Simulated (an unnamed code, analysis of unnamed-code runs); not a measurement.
## KPF6 (R-3):P_i, energy along the line between two charge states (+2/+1)

How strongly does a change of charge at P_i couple to the lattice of KPF6 (R-3)? We take a cell of 64 host atoms with 1 P put in, with the states relaxed beforehand.

Calculated with the unnamed code; plane-wave PAW DFT, PBEsol; two charge states of a defect supercell on the line between their minima, with what follows for optical transitions and capture.

### 1. Set-up

The cell holds 65 atoms: 8 K, 9 P and 48 F. Cell: a = 9.659 Å, b = 9.659 Å, c = 9.659 Å, α = 98.2°, β = 98.2°, γ = 98.2°. It derives from KPF6 (space group R-3). Nearest the centre at fractional (0.067, 0.297, 0.188): P65 at 0.81 Å, F3 at 1.34 Å, F40 at 2.12 Å, F5 at 2.31 Å, K1 at 2.58 Å, F38 at 2.96 Å, P18 at 3.01 Å, F12 at 3.02 Å. The cell carries charge +1.

Known beforehand: the electronic dielectric constant, (1.89, 1.89, 1.92), and the static one, (7.50, 7.50, 5.15), from a response run on this crystal (DFPT, PBEsol) at that run's own cell.

The cell's shortest repeat is 9.7 Å.

### 2. Charge +1 at its own minimum

This point is the zero of the line: the relaxed structure of the state that holds the electron.

The input, cc2.qp1.l0/input.yaml:

```yaml
crystal:
  lattice:
    - [7.29980808, 4.21454616, 4.71586217]
    - [-7.29980808, 4.21454616, 4.71586217]
    - [0.0, -8.42909232, 4.71586217]
  atoms:
    - { symbol: K, position: [0.30585809522, 0.20888853204, 0.23926500708] }
    - { symbol: P, position: [0.00647948109, -0.01211482299, -0.02793354822] }
    - { symbol: F, position: [0.07155118433, 0.41982673581, 0.13846101174] }
    - { symbol: F, position: [0.15729120519, 0.11670144103, 0.46735438784] }
    - { symbol: F, position: [0.07868340568, 0.41429031783, 0.41562689278] }
    - { symbol: F, position: [0.35910764869, 0.4020046701, 0.05066269738] }
    - { symbol: F, position: [0.40567585061, 0.01454249564, 0.35874502254] }
    - { symbol: F, position: [0.48194582999, 0.14505457685, 0.07849911948] }
    - { symbol: K, position: [0.26656308171, 0.24064219556, 0.75300821857] }
    - { symbol: P, position: [0.01644690961, 0.01445840523, 0.49013740029] }
    - { symbol: F, position: [0.09421981177, 0.50346860435, 0.65192963296] }
    - { symbol: F, position: [0.13255441138, 0.10300625535, 0.94087544069] }
    - { symbol: F, position: [0.01373942855, 0.36976797131, 0.88868501369] }
    - { symbol: F, position: [0.36167407637, 0.39496761056, 0.56451937042] }
    - { symbol: F, position: [0.40411767285, 0.02684182716, 0.85099185961] }
    - { symbol: F, position: [0.47177803949, 0.12063436325, 0.5936521028] }
    - { symbol: K, position: [0.2554915269, 0.73990285904, 0.26238885943] }
    - { symbol: P, position: [-0.02341056022, 0.4977916928, -0.00519593987] }
    - { symbol: F, position: [0.10099069962, 0.97994914211, 0.12174730085] }
    - { symbol: F, position: [0.11573187544, 0.65425300993, 0.4927794463] }
    - { symbol: F, position: [0.04694884122, 0.88816929535, 0.37399326262] }
    - { symbol: F, position: [0.38239330138, 0.9092745101, 0.03827495142] }
    - { symbol: F, position: [0.38122736662, 0.52278831299, 0.38431476125] }
    - { symbol: F, position: [0.45440345478, 0.63979887464, 0.11348067187] }
    - { symbol: K, position: [0.2683561847, 0.75590494548, 0.75755887477] }
    - { symbol: P, position: [-0.00754270825, 0.53237193172, 0.51595402548] }
    - { symbol: F, position: [0.10968006892, 0.9591742618, 0.6171976573] }
    - { symbol: F, position: [0.12948943973, 0.58713752594, 0.99543576244] }
    - { symbol: F, position: [0.06891724937, 0.85820355952, 0.89298838811] }
    - { symbol: F, position: [0.37821690036, 0.8829179633, 0.53498965632] }
    - { symbol: F, position: [0.38596886612, 0.53927434428, 0.87799223062] }
    - { symbol: F, position: [0.45809638505, 0.63225897048, 0.6171413343] }
    - { symbol: K, position: [0.70041376676, 0.2690500679, 0.26739727814] }
    - { symbol: P, position: [0.51345410487, 0.00108771174, -0.01400970818] }
    - { symbol: F, position: [0.59591250126, 0.47261481299, 0.14624800069] }
    - { symbol: F, position: [0.64149635424, 0.0888197874, 0.45543995304] }
    - { symbol: F, position: [0.5233882145, 0.35468544898, 0.41815912657] }
    - { symbol: F, position: [0.83614960648, 0.3977358682, 0.01314874372] }
    - { symbol: F, position: [0.92207463429, 0.07288203298, 0.36106261766] }
    - { symbol: F, position: [0.93684598654, 0.12161967115, 0.04976915747] }
    - { symbol: K, position: [0.75204070145, 0.23190828697, 0.73505484061] }
    - { symbol: P, position: [0.51008244784, -0.01493703577, 0.49596499813] }
    - { symbol: F, position: [0.60029157687, 0.4634754915, 0.64923150245] }
    - { symbol: F, position: [0.64276533403, 0.09438405905, 0.93447914251] }
    - { symbol: F, position: [0.52822072565, 0.37163149766, 0.90997945251] }
    - { symbol: F, position: [0.87748875136, 0.39842315856, 0.52863033163] }
    - { symbol: F, position: [0.90829713095, -7.83859e-05, 0.82536915359] }
    - { symbol: F, position: [0.98400135217, 0.1431899801, 0.60306688546] }
    - { symbol: K, position: [0.74941446703, 0.76867313369, 0.24171448943] }
    - { symbol: P, position: [0.49105523822, 0.50538338281, 0.01117604385] }
    - { symbol: F, position: [0.62129872466, 0.97747846882, 0.12254619841] }
    - { symbol: F, position: [0.61970809679, 0.59170513802, 0.46964941243] }
    - { symbol: F, position: [0.54857025393, 0.85065118486, 0.39636012813] }
    - { symbol: F, position: [0.87817384947, 0.8780934758, 0.00847540802] }
    - { symbol: F, position: [0.89771434532, 0.5494524658, 0.370807588] }
    - { symbol: F, position: [0.95238479899, 0.61653543322, 0.1188311393] }
    - { symbol: K, position: [0.72934314709, 0.74596340801, 0.74882771311] }
    - { symbol: P, position: [0.49001952493, 0.49425737082, 0.51740527112] }
    - { symbol: F, position: [0.61512571236, 0.95490654897, 0.63088529287] }
    - { symbol: F, position: [0.62373342182, 0.60861202211, 0.97324395753] }
    - { symbol: F, position: [0.54279705373, 0.85795591019, 0.89330518378] }
    - { symbol: F, position: [0.87441206574, 0.913894451, 0.51025009977] }
    - { symbol: F, position: [0.89822103559, 0.56337671645, 0.87111418804] }
    - { symbol: F, position: [0.92240677584, 0.64303012048, 0.60932537513] }
    - { symbol: P, position: [0.01216335421, 0.28023250289, 0.24286222213] }
  host:
    repeats: [2, 2, 2]
    atoms:
      - { symbol: K, position: [0.5, 0.5, 0.5] }
      - { symbol: P, position: [0.0, 0.0, 0.0] }
      # ... 6 more atoms of the perfect host
total_charge: 1
basis:
  ecutwfc: 420
  xc_grid: 2
hamiltonian:
  xc: pbesol
  pseudopotentials: { kind: paw, paw: { folder: soft_1 }, xc_functional: pbe }
kpoints:
  mp_grid: { grid: [1, 1, 1] }
scf:
  occupations: { method: fermi_dirac, width: 0.01 }
  max_iter: 80
output:
  forces: true
  charged_corrections:
    epsilon: [1.89, 1.89, 1.92]
    static_epsilon: [7.5, 7.5, 5.15]
    defect_position: [0.06674, 0.29668, 0.188076]
  eigenvalues: true
checkpoint:
  read: "../qp1.relax_smeared.run"
  write: "../cc2.qp1.l0.run"
  compress: false
  write_wavefunctions: false
  write_every: 100000
```

Run with:

```bash
> dft run input.yaml --threads 4 --pin off --max-ram 11304MiB --backend cpu --events-out ev --progress --plain --runs-dir out
```

Numbers of over 12 decimals in the logs are rounded to 6 here.

The log of the run:

```text
[... repeated set-up lines and file paths are left out, and long positions are rounded to six places ...]
Engine: dft, aarch64-unknown-linux-gnu
Pseudopotentials: kind: paw
Pseudopotential: K, paw, valence charge 9, recommended cutoff 420 eV (normal), soft_1/K.paw
Pseudopotential: P, paw, valence charge 5, recommended cutoff 420 eV (normal), soft_1/P.paw
Pseudopotential: F, paw, valence charge 7, recommended cutoff 420 eV (normal), soft_1/F.paw
Functional definition: PBEsol
  exchange = pbesol_x
  correlation = pbesol_c
Crystal: 65 atoms, lattice volume = 870.512 Å³
Basis set: ecut = 420 eV, 16965 PW (Γ), exchange–correlation on 144×144×144 points (8 copies of the dense FFT grid, shifted against one another)
Bands: 291, of which v1, the nominal top of the filled ones, is band 226 counted from 1 (225 counted from 0)
Symmetry: 1 space group operations
Space group: P1 (ITA 1), of the structure as read, at distance tolerance 9.5e-5 Å
k-points: 1
Non-local potential: K, projectors of the file, l = 0: 3, l = 1: 2, l = 2: 2
Non-local potential: P, projectors of the file, l = 0: 2, l = 1: 2, l = 2: 1
Non-local potential: F, projectors of the file, l = 0: 2, l = 1: 2, l = 2: 1
PAW form: soft (Blöchl's): semilocal exchange-correlation on the pseudo side does not see the compensation charge
PAW frozen core: K, regenerated for the run's functional, and the local potential with it (the file was generated under x = pbe(κ = 0.804, μ = 0.219515), c = pbe(β = 0.066725))
PAW frozen core: P, regenerated for the run's functional, and the local potential with it (the file was generated under x = pbe(κ = 0.804, μ = 0.219515), c = pbe(β = 0.066725))
PAW frozen core: F, regenerated for the run's functional, and the local potential with it (the file was generated under x = pbe(κ = 0.804, μ = 0.219515), c = pbe(β = 0.066725))
PAW one-centre angular grid: K, 110 points (default); XC on 64 Gauss nodes
PAW one-centre angular grid: P, 110 points (default); XC on 64 Gauss nodes
PAW one-centre angular grid: F, 110 points (default); XC on 64 Gauss nodes
Initial density: read from a saved state, or passed on in memory by an earlier SCF of this step, an earlier step, the calling program or the single point that the run made first
Initial wavefunctions: those read from a saved state, or passed on in memory by an earlier step or the calling program
Functional: x = pbesol(κ = 0.804, μ = 0.123457), c = pbesol(β = 0.046)
SCF iter   1: F=—  HF=-57257.245234 eV  |F-HF|=—  |Δ(HF+E_count)|=         —  Δρ=1.33e-6  dr2=1.34e-8  ethr=9.40e-12  ⟨swp⟩=5.0  Hψ=714  notcnv=0
preconditioner: auto → Resta (q_TF=auto, 2.446 Å⁻¹)  ε∞=2.9  [insulator: Δε(μ)=2.194 eV  Ē_g=19.441 eV  σ=0.010 eV  W_gap=1.00  n_scr=212 (ndim 8)  ℏωp=26.6 eV  f_vac=0.174  D(μ)=0.00/eV (n_scr^D=0)  ε∞_Penn≈2.9]
SCF iter   2: F=-57257.245234 eV  HF=-57257.245234 eV  |F-HF|=3.46e-9  |Δ(HF+E_count)|=   3.96e-9  Δρ=5.68e-7  dr2=3.80e-9  ethr=2.97e-12  ⟨swp⟩=4.0  Hψ=797  notcnv=0
SCF 1 converged in 2 iterations: F = -57257.245234 eV  dr2 = 3.80e-9
  greatest PAW one-centre occupation: 0.987 electrons in one spin orbital (limit 2), on the K atom at site 0 (counted from 0), in its partial waves of l = 0
SCF converged after 2 iterations
Free energy (F): -57257.245234 eV
Harris-Foulkes:  -57257.245234 eV  (|F-HF|=3.46e-9)
Internal energy: -57257.245234 eV  (E = F + TS)
E sigma→0 (E₀):  -57257.245234 eV
Fermi energy:    5.773751 eV
--- Per-component energies (eV) ---
  E_band       = -3405.790013
  E_kinetic    = 12243.888599
  E_local      = -38214.687603  (includes V_loc(G=0)·N_el)
  E_nonlocal   = 4554.286343
  E_hartree    = 14193.244305
  E_xc         = -5375.486755
  E_vxc        = -6582.235084  (∫ρ·V_xc dr)
  E_paw        = -20490.220554  (= ΣΔE_a)
  E_vpaw       = -3793.564909  (= ΣTr[D̂ρ^β])
  E_aug_tail   = 0.033969  (compensation charges beyond the density's cutoff)
  E_ewald      = -24171.618734
  E_core_change = 3.315195  (= ΣΔE_core)
  E_smearing   = -0.000000  (= −TS)
  E_closure    = 0.000000  (closes the sum)
  E_deformation_potential = 11.145157  (in the stress; not in F)
  Σ components = -57257.245234   (vs F -57257.245234, Δ=0.00e0)
--- Forces (eV/Å), atoms counted from 1 ---
  atom   1  K     -0.00179601    -0.00190524    -0.00109739
  atom   2  P     -0.00483737    -0.00425152    -0.00125907
  atom   3  F      0.00120834     0.00027161     0.00160308
  [... 1 atom left out ...]
  atom   5  F      0.00165640     0.00068468     0.00187966
  [... 6 atoms left out ...]
  atom  12  F      0.00038579     0.00054553     0.00027143
  atom  13  F     -0.00093342    -0.00005437    -0.00086712
  [... 4 atoms left out ...]
  atom  18  P      0.00552279    -0.00149924    -0.00031370
  atom  19  F      0.00108004     0.00232833     0.00040489
  [... 18 atoms left out ...]
  atom  38  F     -0.00169182     0.00101602     0.00036964
  [... 1 atom left out ...]
  atom  40  F      0.00030375     0.00052579    -0.00014153
  [... 24 atoms left out ...]
  atom  65  P      0.00406338     0.00183082     0.00167671
  max |Σ_I F_I| component: 7.41e-5 eV/Å
--- Charged-cell corrections in eV (Makov–Payne, q = +1.000 e, ε = [1.890, 1.890, 1.920] of the electrons, [7.500, 7.500, 5.150] with the ions) ---
  F (periodic)     = -57257.245234  (uncorrected; the corrections below are reported, never added to it)
  E_corr1          = +1.130842  (monopole, q²α_M/2ε̄L, of the cell on which ε is isotropic)
  F Makov-Payne    = n/a  (the rows are of the electrons' constant alone; dft place-levels tells what screens the charge)
  no potential alignment in this run, which stands beside a crystal: run the host's input off dft write-host-input, and read the two finished runs by dft place-levels (neither reads a slab, a wire or a sheet, whose cell leaves a vacuum)
--- Band table (eV) ---
  k-point 0: bands = ["-24.7840", "-24.7456", "-24.6482", "-24.5333", [... 283 left out ...] "13.7369", "13.7616", "13.7925", "13.8265"]
```

It took 4.3 s on 4 threads of Arm Neoverse V1, shared host; peak memory 1 GiB; 15 s of CPU time.

### 3. The two energy curves

To see how much energy the lattice takes up, both states are solved on one line of structures that joins their minima and runs past them.

Structures on the straight line R(λ) = R₀ + λ (R₁ − R₀), with the centre of mass held: λ = 0 is the minimum of charge +1, λ = 1 that of charge +2. Each run starts from a saved state.

One of them, charge +2, moment 1, at λ = -0.6:

The input cc2.qp2_M1.lm0.6/input.yaml repeats cc2.qp1.l0/input.yaml but for the atoms, which stand at λ = -0.6, and these sections:

```yaml
total_charge: 2
magnetization:
  spin_polarized: true
  initial_magnetization: 1
  spin_locking: { lock_magnetization: hard }
output:
  forces: true
  charged_corrections:
    epsilon: [1.89, 1.89, 1.92]
    static_epsilon: [7.5, 7.5, 5.15]
    defect_position: [0.06674, 0.29668, 0.188076]
checkpoint:
  read: "../qp2_M1.relax_smeared.run"
  write: "../cc2.qp2_M1.lm0.6.run"
  compress: false
  write_wavefunctions: false
  write_every: 100000
```

The log of the run:

```text
[...]
Warning: checkpoint.read: the run can stay near the saved state's solution: 65 site(s) moved relative to the saved geometry (max |Δs| = 2.100e-1 fractional); [...]
[...]
Crystal: 65 atoms, lattice volume = 870.512 Å³
Basis set: ecut = 420 eV, 16965 PW (Γ), exchange–correlation on 144×144×144 points (8 copies of the dense FFT grid, shifted against one another)
[...]
atom  19  F     -1.61096370     0.20416003     0.45718749
  [... 8 atoms left out ...]
  atom  28  F     -3.33459423    -3.26790337    -2.84597675
  [... 10 atoms left out ...]
  atom  39  F      0.01749044    -0.79797147    -0.86775288
  atom  40  F    -29.45637845    -0.73580686    10.64423839
  [... 24 atoms left out ...]
  atom  65  P      1.36456202    -3.13854396     1.09143983
  max |Σ_I F_I| component: 2.54e-5 eV/Å
[...]
--- Band table (eV) ---
[...]
[key lines of the parts left out:]
SCF converged after 14 iterations
Magnetization: 1.0000 μB (226.0000 up, 225.0000 down)
Free energy (F): -57244.510089 eV
Fermi energy:    2.012130 (↑ 2.012130, ↓ 2.059205) eV
```

It took 26 s on 4 threads; peak memory 1.6 GiB.

One of them, charge +1, at λ = -0.6:

The input cc2.qp1.lm0.6/input.yaml has the atoms of cc2.qp2_M1.lm0.6/input.yaml; these sections differ:

```yaml
total_charge: 1
checkpoint:
  read: "../qp1.relax_smeared.run"
  write: "../cc2.qp1.lm0.6.run"
  compress: false
  write_wavefunctions: false
  write_every: 100000
```

Left out against it: magnetization.

The log of the run:

```text
[...]
Crystal: 65 atoms, lattice volume = 870.512 Å³
Basis set: ecut = 420 eV, 16965 PW (Γ), exchange–correlation on 144×144×144 points (8 copies of the dense FFT grid, shifted against one another)
Bands: 291, of which v1, the nominal top of the filled ones, is band 226 counted from 1 (225 counted from 0)
Symmetry: 1 space group operations
[...]
k-points: 1
[...]
atom  18  P     -2.14137600     3.05871342     0.76271509
  atom  19  F     -1.46185948     0.26571182     0.28336587
  [... 8 atoms left out ...]
  atom  28  F     -3.08789617    -2.58278399    -2.39935885
  [... 10 atoms left out ...]
  atom  39  F      1.29377693    -2.40428480    -0.74568256
  atom  40  F    -28.97545601    -0.69372178    10.42166571
  [... 24 atoms left out ...]
  atom  65  P     -0.10292335    -2.92518216     0.23557140
  max |Σ_I F_I| component: 7.56e-5 eV/Å
[...]
--- Band table (eV) ---
[...]
[key lines of the parts left out:]
SCF converged after 22 iterations
Free energy (F): -57240.911105 eV
Fermi energy:    4.093773 eV
```

The job ended after 13 s (4 threads; peak memory 1.1 GiB; 50 s of CPU time).

Energies over each state's lowest point (eV):

```tsv
λ	Q (amu½ Å)	charge +2, moment 1	charge +1
-0.6	-13.967	17.2890	16.3341 *
-0.3	-6.984	4.4119	3.2344
0	0.000	0.9677	0.0000
0.33	7.682	1.8590	1.7766
0.67	15.597	1.6936	2.6946
1	23.278	0.0000	1.6201
1.3	30.262	3.5940	5.1805
1.6	37.245	18.1334 *	18.7487
```

A star marks a point that may lie on another electronic state: levels at the Fermi energy are partly filled, the spin density has changed much against the state's minimum, or the energy drops under the curve of the other points.

The 16 points took 4.4 min together, 13 s each at the median.

### 4. Analysis of the line

Each curve is fitted by a parabola E = ½ Ω² Q² through its own minimum; ħΩ is the phonon energy of the one effective mode and S = relaxation energy / ħΩ its Huang–Rhys factor.

Starred points are left out of the fits.

ΔQ = 23.278 amu½ Å, ΔR = 5.149 Å, so the mode's mass is 20.4 amu. Point groups read at 0.1 Å tolerance: 1 (lower state), 1 (upper state).

```tsv
state	ħΩ (meV)	relaxation energy (eV)	S	largest miss of the parabola (meV)
charge +2, moment 1	8.9	0.968	109.29	4279.5
charge +1	9.3	1.620	173.52	4368.0
```

The fit is rough: for the upper state it misses by up to 4279 meV, the two points next to the minimum give ħΩ = 20 meV, and relaxation energy and ΔQ alone give 4 meV; for the lower state it misses by up to 4368 meV, the two points next to the minimum give ħΩ = 19 meV, and relaxation energy and ΔQ alone give 5 meV.

Move from the lower to the upper state's minimum by atom:

```tsv
atom	x (Å)	y (Å)	z (Å)	size
F13	-0.37	1.31	0.77	1.56
F3	-0.18	1.27	0.59	1.41
F28	-1.12	0.58	0.43	1.33
F5	0.04	-0.40	-1.21	1.28
F38	0.76	0.84	0.22	1.15
F20	0.18	0.23	-0.98	1.03
F40	-0.71	-0.51	0.49	1.00
F8	0.28	-0.90	-0.13	0.95
F11	0.53	0.61	-0.35	0.88
F29	-0.52	0.66	-0.06	0.84
F55	-0.14	-0.76	-0.23	0.80
F47	-0.70	-0.20	0.28	0.78
```

(Continued in part 2 of 2.)

[Logs are printed without paths, hosts, clocks, repeated set-up lines and the standing remarks that a program may print on its own settings, such as how far it seeks lower states.]

[Hosts, paths, dates, database ids (printed as entryN), source tags and the programs' standing remarks are cut or masked in the printed files.]

[For some hosts the program warned that the k-mesh of the response run may be too coarse for force constants and the static dielectric constant; such warnings are not shown here.]
